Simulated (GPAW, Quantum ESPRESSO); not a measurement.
## TiS2 (P-3m1): the Ti L₃ absorption edge

Do two independent programs agree on the Ti L₃ edge of TiS2 (P-3m1)? The same cell and functional are run with XSpectra and with GPAW.

Calculated with Quantum ESPRESSO 7.5; core-hole supercells, plane-wave PAW LDA (first program; GPAW 26.7.0 follows as the second).

This is a report of a sequence of runs, with most program output left out.

The database entry behind the starting cell is an old determination (1949), so it need not match the best structure at ambient conditions.

## Step 1: Starting point

Symmetry: P-3m1, No. 164, trigonal system. The conventional cell has a = 3.412 Å, b = 3.412 Å, c = 5.695 Å, α = 90.00°, β = 90.00°, γ = 120.00°. Nearest to Ti lie 6 S at 2.43 Å. S has 3 Ti at 2.43 Å nearest. Farther neighbours and most contacts between anions are not listed.

## Step 2: Ground state of the crystal (Quantum ESPRESSO)

A plain self-consistent run shows whether there is a gap, which decides the set-up of the core-hole run.

scf.in

```
&control
   calculation='scf', prefix='x', pseudo_dir='../pp', outdir='tmp', tprnfor=.true.
/
&system
   ibrav=0, nat=3, ntyp=2, nbnd=12
   ecutwfc=40, ecutrho=330
   occupations='smearing', smearing='mv', degauss=0.015
/
&electrons
   conv_thr=3.0e-08, electron_maxstep=120
   mixing_beta=0.5
/
ATOMIC_SPECIES
Ti3 1.0 Ti.lda-nx-kjpaw.UPF
S 1.0 S.lda-nl-kjpaw.UPF
CELL_PARAMETERS angstrom
  3.41200000 0.00000000 0.00000000
  -1.70600000 2.95487868 0.00000000
  0.00000000 0.00000000 5.69500000
ATOMIC_POSITIONS crystal
Ti3  0.00000000 0.00000000 0.00000000
S    0.66666667 0.33333333 0.75000000
S    0.33333333 0.66666667 0.25000000
K_POINTS automatic
9 9 5 0 0 0
```

Ti.lda-nx-kjpaw.ld1.in

```
&input
   title='Ti', zed=22., rel=1, iswitch=3, dft='PZ',
   config='[Ar] 4s2 4p0 3d2'
/
&inputp
   file_pseudopw='Ti.lda-nx-kjpaw.UPF', author='',
   lpaw=.true.,
   pseudotype=3,
   lloc=-1,
   rcloc=2.55,
   which_augfun='PSQ',
   rmatch_augfun_nc=.true.,
   nlcc=.true.,
   new_core_ps=.true.,
   rcore=1.3,
   tm=.true.,
   lgipaw_reconstruction=.true., use_paw_as_gipaw=.true.
/
6
4S  1  0  2.00  0.00  2.00  2.75  0.0
4S  1  0  0.00  3.00  2.00  2.75  0.0
4P  2  1  0.00  0.00  2.00  2.75  0.0
4P  2  1  0.00  3.00  2.00  2.75  0.0
3D  3  2  2.00  0.00  1.20  2.30  0.0
3D  3  2  0.00  0.30  1.20  2.30  0.0
```

S.lda-nl-kjpaw.ld1.in

```
&input
   title='S', zed=16., rel=1, iswitch=3, dft='PZ',
   config='[Ne] 3s2 3p4 3d-1'
/
&inputp
   file_pseudopw='S.lda-nl-kjpaw.UPF', author='',
   lpaw=.true.,
   pseudotype=3,
   lloc=2,
   which_augfun='PSQ',
   rmatch_augfun_nc=.true.,
   nlcc=.true.,
   new_core_ps=.true.,
   rcore=1.5,
   tm=.true.,
   lgipaw_reconstruction=.true., use_paw_as_gipaw=.true.
/
5
3S  1  0  2.00  0.00  1.50  1.70  0.0
3S  1  0  0.00  6.00  1.50  1.70  0.0
3P  2  1  4.00  0.00  1.50  1.70  0.0
3P  2  1  0.00  3.00  1.50  1.70  0.0
3D  3  2  0.00  1.50  1.60  1.60  0.0
```

The run is started by

```bash
OMP_NUM_THREADS=1 mpirun --oversubscribe --bind-to none -np 4 pw.x -nk 4 -in scf.in > scf.out
```

Run time: 5.7 s. Hardware: 4 MPI ranks of Arm Neoverse V1, shared host; peak memory 0.09 GiB.

Absorbing atoms carry a label of their own (element plus a letter or digit), as the spectrum program needs them as separate species.

The mesh shows no gap, so the system is treated as a metal and the core electron is put at the Fermi level (neutral cell).

## Step 3: Spectrum without a core hole, Ti atom 1 (Quantum ESPRESSO)

This cheap baseline ignores the attraction of the hole: it shows the absorber's empty states as they are in the ground state.

The absorber has 6 S at 2.43 Å (octahedral, site symmetry -3m).

xspectra.in

```
&input_xspectra
   calculation='xanes_dipole', edge='L3'
   prefix='x', outdir='tmp', xiabs=1, xe0=5.9661
   xonly_plot=.false., x_save_file='xanes.sav'
   xniter=3000, xcheck_conv=20, xerror=0.005
   xcoordcrys=.false., xepsilon(1)=1, xepsilon(2)=0, xepsilon(3)=0
/
&plot
   xnepoint=413, xemin=-10, xemax=45, terminator=.true., cut_occ_states=.true.
   xgamma=0.4
/
&pseudos
   filecore='../Ti.wfc'
/
&cut_occ
   cut_desmooth=0.1, cut_stepl=0.05, cut_stepu=0.05, cut_ierror=1e-5
/
10 10 5 0 0 0
```

The run is started by

```bash
OMP_NUM_THREADS=1 mpirun --oversubscribe --bind-to none -np 4 xspectra.x -nk 4 -in xspectra.in > xspectra.out
```

Run time: 3 min. Hardware: 4 MPI ranks; peak memory 0.1 GiB; 12 min of CPU time.

The Ti L₃ spectrum, Ti atom 1, no core hole (energy from the energy zero of the input (xe0, at the border of filled and empty states); intensity scaled to a mean of 1 over the first 20 eV; the points at xe0, where the cut of filled states can leave a spike, are interpolated; polarised curves are means over the symmetry-equivalent atoms):

| E (eV) | isotropic | ε ⊥ c | ε ∥ c |
| --- | --- | --- | --- |
| -2.0 | 0.15 | 0.15 | 0.15 |
| -1.4 | 0.23 | 0.23 | 0.23 |
| -0.8 | 0.39 | 0.38 | 0.40 |
| -0.2 | 1.01 | 0.98 | 1.09 |
| 0.4 | 2.30 | 2.20 | 2.49 |
| 1.0 | 3.46 | 3.55 | 3.29 |
| 1.6 | 5.13 | 5.53 | 4.34 |
| 2.2 | 2.70 | 2.66 | 2.78 |
| 2.8 | 2.80 | 2.65 | 3.09 |
| 3.4 | 3.60 | 3.45 | 3.88 |
| 4.0 | 2.27 | 2.20 | 2.41 |
| 4.6 | 0.81 | 0.79 | 0.86 |
| 5.2 | 0.40 | 0.39 | 0.41 |
| 5.8 | 0.28 | 0.29 | 0.28 |
| 6.4 | 0.29 | 0.30 | 0.27 |
| 7.0 | 0.36 | 0.39 | 0.31 |
| 7.6 | 0.44 | 0.47 | 0.39 |
| 8.2 | 0.55 | 0.57 | 0.50 |
| 8.8 | 0.61 | 0.64 | 0.54 |
| 9.4 | 0.75 | 0.78 | 0.69 |
| 10.0 | 0.65 | 0.65 | 0.65 |
| 10.6 | 0.59 | 0.56 | 0.65 |
| 11.2 | 0.54 | 0.52 | 0.58 |
| 11.8 | 0.60 | 0.59 | 0.62 |
| 12.4 | 0.48 | 0.47 | 0.49 |
| 13.0 | 0.40 | 0.42 | 0.37 |
| 13.6 | 0.35 | 0.36 | 0.32 |
| 14.2 | 0.29 | 0.30 | 0.28 |
| 14.8 | 0.27 | 0.28 | 0.26 |
| 15.4 | 0.26 | 0.26 | 0.25 |
| 16.0 | 0.29 | 0.28 | 0.29 |
| 16.6 | 0.28 | 0.27 | 0.29 |
| 17.2 | 0.26 | 0.25 | 0.28 |
| 17.8 | 0.27 | 0.26 | 0.27 |
| 18.4 | 0.26 | 0.27 | 0.23 |
| 19.0 | 0.25 | 0.25 | 0.24 |
| 19.6 | 0.25 | 0.25 | 0.26 |
| 20.2 | 0.27 | 0.26 | 0.28 |
| 20.8 | 0.30 | 0.29 | 0.32 |
| 21.4 | 0.31 | 0.30 | 0.34 |
| 22.0 | 0.29 | 0.28 | 0.30 |
| 22.6 | 0.31 | 0.31 | 0.31 |
| 23.2 | 0.32 | 0.33 | 0.29 |
| 23.8 | 0.25 | 0.27 | 0.22 |
| 24.4 | 0.23 | 0.23 | 0.22 |
| 25.0 | 0.25 | 0.24 | 0.26 |
| 25.6 | 0.25 | 0.25 | 0.25 |
| 26.2 | 0.25 | 0.25 | 0.24 |
| 26.8 | 0.26 | 0.26 | 0.26 |
| 27.4 | 0.26 | 0.26 | 0.26 |
| 28.0 | 0.27 | 0.28 | 0.25 |
| 28.6 | 0.26 | 0.28 | 0.24 |
| 29.2 | 0.23 | 0.23 | 0.23 |
| 29.8 | 0.21 | 0.20 | 0.23 |
| 30.4 | 0.19 | 0.18 | 0.21 |
| 31.0 | 0.18 | 0.18 | 0.19 |
| 31.6 | 0.17 | 0.16 | 0.18 |

Main maxima below 30 eV (height): 1.6 eV (5.14), 3.3 eV (3.64) and 9.5 eV (0.78). At an L edge the dipole rule selects empty d (and weakly s) states on the absorber, and the strong line at the onset measures the empty part of its d band. 2p–3d multiplets, which reshape such L edges, aren't in a one-electron spectrum.

## Step 4: Another broadening

The final state's lifetime shortens with energy, so measured features broaden above the edge; the saved Lanczos coefficients are redrawn with a width that grows.

xspectra_plot.in

```
&input_xspectra
   calculation='xanes_dipole', edge='L3'
   prefix='x', outdir='tmp', xiabs=1, xe0=5.9661
   xonly_plot=.true., x_save_file='xanes.sav'
   xniter=3000, xcheck_conv=20, xerror=0.005
   xcoordcrys=.false., xepsilon(1)=1, xepsilon(2)=0, xepsilon(3)=0
/
&plot
   xnepoint=413, xemin=-10, xemax=45, terminator=.true., cut_occ_states=.true.
   gamma_mode='variable', gamma_energy(1)=4, gamma_energy(2)=25, gamma_value(1)=0.3, gamma_value(2)=2.5
/
&pseudos
   filecore='../Ti.wfc'
/
&cut_occ
   cut_desmooth=0.1, cut_stepl=0.05, cut_stepu=0.05, cut_ierror=1e-5
/
10 10 5 0 0 0
```

The run is started by

```bash
OMP_NUM_THREADS=1 xspectra.x -in xspectra_plot.in > xspectra_plot.out
```

It took 34 s on 1 MPI rank; peak memory 0.13 GiB.

With a Lorentzian half width 0.3 eV up to 4 eV, rising linearly to 2.5 eV at 25 eV, the maxima are 1.6 eV (5.69), 3.3 eV (3.84) and 9.5 eV (0.63).

## Step 5: Reference energy of the supercell (Quantum ESPRESSO)

The photon energy needs a difference of total energies, so the cell and mesh of the coming hole run are first run without a hole.

scf.in

```
&control
   calculation='scf', prefix='x', pseudo_dir='../pp', outdir='tmp', tprnfor=.true.
/
&system
   ibrav=0, nat=12, ntyp=2, nbnd=39
   ecutwfc=40, ecutrho=330
   occupations='smearing', smearing='mv', degauss=0.015
/
&electrons
   conv_thr=1.2e-07, electron_maxstep=120
   mixing_beta=0.5
/
ATOMIC_SPECIES
Ti 1.0 Ti.lda-nx-kjpaw.UPF
S 1.0 S.lda-nl-kjpaw.UPF
CELL_PARAMETERS angstrom
  -3.41200000 0.00000000 -5.69500000
  3.41200000 0.00000000 -5.69500000
  3.41200000 -5.90975736 0.00000000
ATOMIC_POSITIONS crystal
Ti   0.00000000 0.00000000 0.00000000
Ti   0.00000000 0.00000000 0.50000000
Ti   0.50000000 0.50000000 0.00000000
Ti   0.50000000 0.50000000 0.50000000
S    0.29166667 0.95833333 0.83333333
S    0.29166667 0.95833333 0.33333333
S    0.79166667 0.45833333 0.83333333
S    0.79166667 0.45833333 0.33333333
S    0.70833333 0.04166667 0.66666667
S    0.70833333 0.04166667 0.16666667
S    0.20833333 0.54166667 0.66666667
S    0.20833333 0.54166667 0.16666667
K_POINTS automatic
5 5 5 0 0 0
```

The run is started by

```bash
OMP_NUM_THREADS=1 mpirun --oversubscribe --bind-to none -np 4 pw.x -nk 4 -in scf.in > scf.out
```

It took 2.1 min on 4 MPI ranks; peak memory 0.31 GiB.

Reference energy: -179393.689 eV with the cores included.

## Step 6: The atom with a core hole (Quantum ESPRESSO)

The frozen core must hold the hole, so the absorber gets a data set of its own.

Ti.lda-nx-kjpaw-2pch.ld1.in

```
&input
   title='Ti', zed=22., rel=1, iswitch=3, dft='PZ',
   config='1s2 2s2 2p5 3s2 3p6 4s2 4p0 3d3'
/
&inputp
   file_pseudopw='Ti.lda-nx-kjpaw-2pch.UPF', author='',
   lpaw=.true.,
   pseudotype=3,
   lloc=-1,
   rcloc=2.55,
   which_augfun='PSQ',
   rmatch_augfun_nc=.true.,
   nlcc=.true.,
   new_core_ps=.true.,
   rcore=1.3,
   tm=.true.,
   zval=5,
   lgipaw_reconstruction=.true., use_paw_as_gipaw=.true.
/
6
4S  1  0  2.00  0.00  2.00  2.75  0.0
4S  1  0  0.00  3.00  2.00  2.75  0.0
4P  2  1  0.00  0.00  2.00  2.75  0.0
4P  2  1  0.00  3.00  2.00  2.75  0.0
3D  3  2  3.00  0.00  1.20  2.30  0.0
3D  3  2  0.00  0.30  1.20  2.30  0.0
```

The run is started by

```bash
ld1.x < Ti.lda-nx-kjpaw-2pch.ld1.in > Ti.lda-nx-kjpaw-2pch.ld1.out
```

It took 0.77 s on 1 MPI rank; peak memory 0.12 GiB.

## Step 7: Supercell with XCH, Ti atom 1 (Quantum ESPRESSO)

The holes are 6.6 Å apart. The excited electron is kept in the cell, where it fills the lowest empty states and screens the hole.

scf.in: that of step 5 with these lines changed.

```diff
@@ -4,3 +4,3 @@
 &system
-   ibrav=0, nat=12, ntyp=2, nbnd=39
+   ibrav=0, nat=12, ntyp=3, nbnd=40
    ecutwfc=40, ecutrho=330
@@ -13,2 +13,3 @@
 ATOMIC_SPECIES
+Ti0 1.0 Ti.lda-nx-kjpaw-2pch.UPF
 Ti 1.0 Ti.lda-nx-kjpaw.UPF
@@ -20,3 +21,3 @@
 ATOMIC_POSITIONS crystal
-Ti   0.00000000 0.00000000 0.00000000
+Ti0  0.00000000 0.00000000 0.00000000
 Ti   0.00000000 0.00000000 0.50000000
```

The run is started by

```bash
OMP_NUM_THREADS=1 mpirun --oversubscribe --bind-to none -np 4 pw.x -nk 4 -in scf.in > scf.out
```

Elapsed: 2.6 min, on 4 MPI ranks; peak memory 0.32 GiB; 10 min of CPU time.

Energy with the hole: -178937.575 eV, cores included.

## Step 8: Spectrum with XCH, Ti atom 1 (Quantum ESPRESSO)

The Lanczos recursion gives the spectrum without computing empty bands; each polarisation needs a run of its own on the full k mesh. xe0 is set between filled and empty states, and states below it are cut, here at the Fermi level, which holds the excited electron. The file of filecore holds the core orbital, taken from the hole-free data set.

xspectra.in: that of step 3 with these lines changed.

```diff
@@ -2,3 +2,3 @@
    calculation='xanes_dipole', edge='L3'
-   prefix='x', outdir='tmp', xiabs=1, xe0=5.9661
+   prefix='x', outdir='tmp', xiabs=1, xe0=5.9105
    xonly_plot=.false., x_save_file='xanes.sav'
@@ -17,2 +17,2 @@
 /
-10 10 5 0 0 0
+6 6 6 0 0 0
```

xspectra_1.in, as its differences from xspectra.in of step 8:

```diff
@@ -5,3 +5,3 @@
    xniter=3000, xcheck_conv=20, xerror=0.005
-   xcoordcrys=.false., xepsilon(1)=1, xepsilon(2)=0, xepsilon(3)=0
+   xcoordcrys=.false., xepsilon(1)=0, xepsilon(2)=1, xepsilon(3)=0
 /
```

xspectra_2.in, as its differences from xspectra_1.in of step 8:

```diff
@@ -5,3 +5,3 @@
    xniter=3000, xcheck_conv=20, xerror=0.005
-   xcoordcrys=.false., xepsilon(1)=0, xepsilon(2)=1, xepsilon(3)=0
+   xcoordcrys=.false., xepsilon(1)=0, xepsilon(2)=0, xepsilon(3)=1
 /
```

The run is started by

```bash
OMP_NUM_THREADS=1 mpirun --oversubscribe --bind-to none -np 4 xspectra.x -nk 4 -in xspectra.in > xspectra.out
```

It took 27 min on 4 MPI ranks; peak memory 0.21 GiB; 1.8 h of CPU time.

The Ti L₃ spectrum, Ti atom 1, excited-electron core hole (neutral cell) (energy from the energy zero of the input (xe0, at the border of filled and empty states); intensity scaled to a mean of 1 over the first 20 eV; the points at xe0, where the cut of filled states can leave a spike, are interpolated; polarised curves are means over the symmetry-equivalent atoms):

| E (eV) | isotropic | ε ⊥ c | ε ∥ c |
| --- | --- | --- | --- |
| -2.00 | 0.26 | 0.27 | 0.26 |
| -1.25 | 0.51 | 0.52 | 0.51 |
| -0.50 | 1.50 | 1.49 | 1.50 |
| 0.25 | 5.63 | 5.65 | 5.58 |
| 1.00 | 4.31 | 4.77 | 3.39 |
| 1.75 | 3.00 | 2.91 | 3.17 |
| 2.50 | 4.17 | 3.88 | 4.74 |
| 3.25 | 1.67 | 1.60 | 1.79 |
| 4.00 | 0.68 | 0.67 | 0.71 |
| 4.75 | 0.31 | 0.31 | 0.32 |
| 5.50 | 0.21 | 0.21 | 0.21 |
| 6.25 | 0.22 | 0.23 | 0.20 |
| 7.00 | 0.33 | 0.36 | 0.28 |
| 7.75 | 0.45 | 0.47 | 0.39 |
| 8.50 | 0.56 | 0.59 | 0.51 |
| 9.25 | 0.71 | 0.74 | 0.66 |
| 10.00 | 0.58 | 0.57 | 0.60 |
| 10.75 | 0.53 | 0.50 | 0.59 |
| 11.50 | 0.53 | 0.52 | 0.56 |
| 12.25 | 0.47 | 0.46 | 0.47 |
| 13.00 | 0.38 | 0.40 | 0.35 |
| 13.75 | 0.34 | 0.35 | 0.32 |
| 14.50 | 0.29 | 0.29 | 0.28 |
| 15.25 | 0.30 | 0.30 | 0.30 |
| 16.00 | 0.31 | 0.31 | 0.32 |
| 16.75 | 0.31 | 0.30 | 0.33 |
| 17.50 | 0.32 | 0.31 | 0.33 |
| 18.25 | 0.32 | 0.33 | 0.29 |
| 19.00 | 0.32 | 0.32 | 0.32 |
| 19.75 | 0.33 | 0.33 | 0.33 |
| 20.50 | 0.41 | 0.39 | 0.45 |
| 21.25 | 0.45 | 0.43 | 0.47 |
| 22.00 | 0.42 | 0.41 | 0.44 |
| 22.75 | 0.48 | 0.48 | 0.47 |
| 23.50 | 0.43 | 0.46 | 0.39 |
| 24.25 | 0.38 | 0.39 | 0.36 |
| 25.00 | 0.42 | 0.41 | 0.43 |
| 25.75 | 0.43 | 0.43 | 0.42 |
| 26.50 | 0.48 | 0.49 | 0.47 |
| 27.25 | 0.52 | 0.52 | 0.52 |
| 28.00 | 0.52 | 0.54 | 0.48 |
| 28.75 | 0.47 | 0.48 | 0.45 |
| 29.50 | 0.46 | 0.45 | 0.49 |
| 30.25 | 0.44 | 0.42 | 0.48 |
| 31.00 | 0.40 | 0.38 | 0.44 |
| 31.75 | 0.41 | 0.40 | 0.44 |

Main maxima below 30 eV (height): 0.4 eV (5.81), 2.4 eV (4.18), 9.5 eV (0.74) and 27.1 eV (0.52). 

The total-energy difference is 456.11 eV. Two terms are added: -1.48 eV, since the hole is spin-paired here and a spin-polarised one costs that much less in the free atom (computed apart); −2.13 eV, a third of the tabulated L₂–L₃ splitting, since the scalar-relativistic hole is their mean. The photon energy is then 452.50 eV. The tabulated edge of the element is 453.8 eV. The functional leaves an error of a few eV in such absolute values.

## Step 9: Another broadening

xspectra_plot.in: that of step 4 with these lines changed.

```diff
@@ -2,3 +2,3 @@
    calculation='xanes_dipole', edge='L3'
-   prefix='x', outdir='tmp', xiabs=1, xe0=5.9661
+   prefix='x', outdir='tmp', xiabs=1, xe0=5.9105
    xonly_plot=.true., x_save_file='xanes.sav'
@@ -17,2 +17,2 @@
 /
-10 10 5 0 0 0
+6 6 6 0 0 0
```

The run is started by

```bash
OMP_NUM_THREADS=1 xspectra.x -in xspectra_plot.in > xspectra_plot.out
```

The job ended after 26 s (1 MPI rank; peak memory 0.07 GiB).

With a Lorentzian half width 0.3 eV up to 4 eV, rising linearly to 2.5 eV at 25 eV, the maxima are 0.3 eV (6.51), 2.5 eV (4.49) and 9.4 eV (0.60).

## Step 10: The field without a hole (GPAW)

The second program starts from its own ground state, on the same cell and functional.

scf.py

```python
import numpy as np
from ase import Atoms
from ase.parallel import parprint, paropen
from gpaw import GPAW, PW, FermiDirac, Mixer, MixerDif, setup_paths
from gpaw.test import gen
setup_paths.insert(0, '.')
gen('Ti', name='nch2p', xcname='LDA', corehole=(2, 1, 0), write_xml=True)
from gpaw.mpi import world
world.barrier()

atoms = Atoms('TiS2',
    cell=[[3.412, 0, 0],
     [-1.706, 2.95487868, 0],
     [0, 0, 5.695]],
    scaled_positions=[[0, 0, 0],
     [0.66666667, 0.33333333, 0.75],
     [0.33333333, 0.66666667, 0.25]],
    pbc=True)
atoms.calc = calc = GPAW(legacy_gpaw=True, mode=PW(500, force_complex_dtype=True), xc='LDA', setups={0: 'nch2p'},
    kpts={'size': (8, 8, 5), 'gamma': True}, occupations=FermiDirac(0.05),
    charge=0, mixer=Mixer(0.1, 5, 50), maxiter=150,
    convergence={'density': 0.0001, 'eigenstates': 1e-6}, txt='scf.txt')
energy = atoms.get_potential_energy() + calc.get_reference_energy()
ef = calc.get_fermi_level()
out = dict(energy=energy, fermi=ef, forces=atoms.get_forces().tolist())
parprint(f'all-electron energy {energy:.4f} eV, Fermi level {ef:.4f} eV')
ev = np.array([[calc.get_eigenvalues(k, s) for k in range(len(calc.get_ibz_k_points()))] for s in range(calc.get_number_of_spins())])
out['homo'], out['lumo'], out['counts'] = ev[ev < ef].max(), ev[ev > ef].min(), sorted(set((ev < ef).sum((0, 2)).tolist()))
out['filled'] = (ev[:, 0] < ef).sum(1).tolist()
import json
with paropen('out.json', 'w') as f:
    json.dump(out, f)
```

The run is started by

```bash
OMP_NUM_THREADS=1 mpirun -n 4 gpaw python scf.py
```

The mesh shows no gap, so the system is treated as a metal and the core electron is put at the Fermi level (neutral cell).

[end of part 1 of 2]

[Logs are printed without paths, hosts, clocks, repeated set-up lines and the standing remarks that a program may print on its own settings, such as how far it seeks lower states.]

[Hosts, paths, dates, database ids (printed as entryN), source tags and the programs' standing remarks are cut or masked in the printed files.]

[Lists of maxima count a maximum above −3 eV only where it reaches 4 % of the highest in the window and stands out from its surroundings by 2 % of it (1.5 % where it reaches 55 %); shoulders and weaker maxima are passed over, and of the rest the first, up to two pre-edge ones and the few strongest are named.]
